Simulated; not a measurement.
## VS2 monolayer: the Hubbard U worked by hand

Given the printed responses of VS2 monolayer, obtain U by hand and check it against the program.

Method: PBE, U by linear response; plane waves, U on orthogonalised atomic orbitals unless named otherwise, collinear spin, no spin–orbit coupling.

In doubt: warnings of the run leave room for a lower electronic state, so energies may not be the lowest and differences between runs may mislead.

## Step 1: The starting structure

The cell holds 3 atoms: 1 V and 2 S. Its edges and angles: a = 3.188 Å, b = 3.188 Å, c = 17.962 Å, α = 90.0°, β = 90.0°, γ = 120.0°. It derives from VS2. one layer cut from the bulk crystal, unrelaxed, 15 A of vacuum. Vacuum lies along c.

The cell comes from a database of computed structures, and need not be the one that the compound takes in experiment.

## Step 2: The response run

The input, input.yaml:

```yaml
crystal:
  lattice:
    - [3.187817786, 0.0, 0.0]
    - [-1.593908893, 2.760731185, 0.0]
    - [0.0, 0.0, 17.961665]
  atoms:
    - { symbol: V, position: [0.333333, 0.666667, 0.5], spin: 1.3 }
    - { symbol: S, position: [0.666666333, 0.333333667, 0.582444] }
    - { symbol: S, position: [0.666666333, 0.333333667, 0.417556] }
magnetization:
  spin_polarized: true
kpoints:
  mp_grid: { grid: [6, 6, 1] }
hamiltonian:
  xc: pbe
  hubbard:
    sites: [{ species: V, l: d, u_eff: linear-response }]
    projectors: ortho-atomic
    lr: { qmesh: [2, 2, 1] }
scf:
  occupations: { method: fermi_dirac, width: 0.05 }
output:
  eigenvalues: true
```

Command:

```sh
$ dft run input.yaml --threads 4 --pin off --max-ram 8192MiB --backend cpu --events-out ev --progress --plain --runs-dir out
```

Numbers of over 12 decimals in the logs are rounded to 6 here.

The log of the run:

```text
Engine: dft, aarch64-unknown-linux-gnu
Pseudopotentials: kind: paw
Pseudopotential: V, paw, valence charge 13, recommended cutoff 420 eV (normal), V.paw
Pseudopotential: S, paw, valence charge 6, recommended cutoff 420 eV (normal), S.paw
Functional definition: PBE
  parameter kappa = 0.804
  parameter beta = 0.066725
  exchange = pbe_x(kappa = kappa, mu = beta*pi^2/3)
[...]
k-point 0 ↑: bands = [... 9 lower, -2.7537, -2.5679, -2.5679, -2.4823, 1.2598, 1.2598, 1.5283, 1.5283, ... 1 higher]
  k-point 1 ↑: bands = [... 9 lower, -3.1065, -2.9794, -2.8886, -1.9870, 0.5675, 0.7061, 1.0273, 1.5586, ... 1 higher]
  k-point 2 ↑: bands = [... 9 lower, -3.6218, -3.2206, -2.5530, -2.3841, -0.3052, 0.2226, 1.2439, 1.9328, ... 1 higher]
  k-point 6 ↓: bands = [... 9 lower, -4.3227, -4.1927, -2.3455, 0.6506, 2.1042, 2.6067, 3.1292, 3.2078, ... 1 higher]
Occupation matrices written to <dir>
[key lines of the parts left out:]
SCF converged after 108 iterations
Magnetization: 1.0015 μB (13.0008 up, 11.9992 down)
Free energy (F): -4713.938486 eV
Fermi energy:    -1.501837 eV
```

Wall time 59 s (4 threads of Arm Neoverse V1, shared host); peak memory 0.53 GiB.

The cell holds one V shell, so at each wavevector the bare response χ₀ and the screened one χ are single numbers (electrons per eV of shift):

| q (fractions) | weight | χ₀ | χ |
| --- | --- | --- | --- |
| 0 0 0 | 0.25 | -0.6782 | -0.1551 |
| 0 -0.5 0 | 0.75 | -1.255 | -0.169 |

## Step 3: U from the wavevectors

In the supercell that the mesh stands for, the matrices χ₀ and χ are diagonal in q. The on-site element of χ₀⁻¹ − χ⁻¹ is then the weighted mean of 1/χ₀(q) − 1/χ(q):

| q | 1/χ₀ | 1/χ | difference (eV) | × weight |
| --- | --- | --- | --- | --- |
| 0 0 0 | -1.474 | -6.447 | 4.973 | 1.243 |
| 0 -0.5 0 | -0.797 | -5.917 | 5.120 | 3.840 |

The sum is U = 5.08 eV.

## Step 4: A self-consistent U

Edit input.yaml of step 2 so:

```diff
@@ -16,5 +16,5 @@
   hubbard:
-    sites: [{ species: V, l: d, u_eff: linear-response }]
+    sites: [{ species: V, l: d, u_eff: self-consistent }]
     projectors: ortho-atomic
-    lr: { qmesh: [2, 2, 1] }
+    lr: { qmesh: [2, 2, 1], max_cycles: 10 }
 scf:
```

The log of the run:

```text
[...]
LR-U cycle 1: input U_eff = [0.000] eV
Crystal: 3 atoms, lattice volume = 158.075 Å³
Basis set: ecut = 420 eV, 3097 PW (Γ)
Bands: 18, of which v1, the nominal top of the filled ones, is band 13 counted from 1 (12 counted from 0)
Symmetry: 12 space group operations
[...]
k-points: 7 of 36 (time reversal used)
[...]
k-point 1 ↑: bands = [... 9 lower, -3.1209, -2.9520, -2.8279, -1.9897, 0.5608, 0.7280, 1.0174, 1.5723, ... 1 higher]
  k-point 2 ↑: bands = [... 9 lower, -3.5978, -3.1684, -2.5626, -2.3810, -0.3019, 0.2098, 1.2683, 1.9504, ... 1 higher]
  k-point 6 ↓: bands = [... 9 lower, -4.3243, -4.1898, -2.3544, 0.6047, 2.0715, 2.5681, 3.0495, 3.1746, ... 1 higher]
Occupation matrices written to <dir>
[key lines of the parts left out:]
Converged-ψ floor refinement (derivative, response, wavefunction or occupation consumer): ⟨swp⟩=2.0  Hψ=428  notcnv=0
SCF converged after 108 iterations
Magnetization: 1.0015 μB (13.0008 up, 11.9992 down)
Free energy (F): -4714.096633 eV
Fermi energy:    -1.519783 eV
```

Wall time 81 s (4 threads); peak memory 0.56 GiB.

This run (PBE, q-mesh 2×2×1, self-consistent) fed each U back as the input of the next response:

| cycle | U in (eV) | U out (eV) |
| --- | --- | --- |
| 1 | 0 | 5.119 |
| 2 | 5.119 | 4.932 |
| 3 | 4.932 | 4.947 |
| last | ? | ? |

Take U out as linear in U in through cycles 2 and 3: the slope is (4.947 − 4.932) / (4.932 − 5.119) = -0.0802, and the fixed point U = (4.932 − (-0.0802) × 5.119) / (1 − (-0.0802)) = 4.95 eV.

## Step 5: Summary of results

```
U by hand                          : 5.08 eV
the program's plain matrix element : 5.08 eV
the U that it reports              : 5.12 eV
fixed point from cycles 2 and 3    : 4.95 eV
U after 4 cycles                   : 4.95 eV
```

The hand sum gives 5.08 eV against the program's plain element of 5.08 eV; it reports 5.12 eV, after a correction for the finite mesh. The point q = 0 alone, where all images are shifted together, would give 4.97 eV. Inverting the averaged responses instead, 1/⟨χ₀⟩ − 1/⟨χ⟩ = 5.14 eV, leaves out how a shift on one site moves its neighbours. The line through two cycles predicts 4.95 eV; the run ended at 4.95 eV after 4 cycles. A slope between −1 and 0 makes the cycles close in from both sides. U belongs to the state on which the response was measured and to the projectors (ortho-atomic); the state printed in the log is the closing SCF at the computed U.

1 further run of the session is left out of this account and of its counts and ranges: runs hit by known faults of a program or its files, repeats, responses too ill-conditioned to give a U, cells squeezed past sense, harmless faults, or fits whose shells could not be counted again from the structure.

[Logs and program files are shortened in this print: banners, set-up blocks, solver, clock and traceback lines can be left out without a mark of their own.]

[Logs are printed without paths, hosts, clocks, repeated set-up lines and the standing remarks that a program may print on its own settings, such as how far it seeks lower states.]

[Hosts, paths, dates, database ids (printed as entryN), source tags and the programs' standing remarks are cut or masked in the printed files.]

[Where a cell is said to come from a database of computed structures, the database is the Materials Project.]
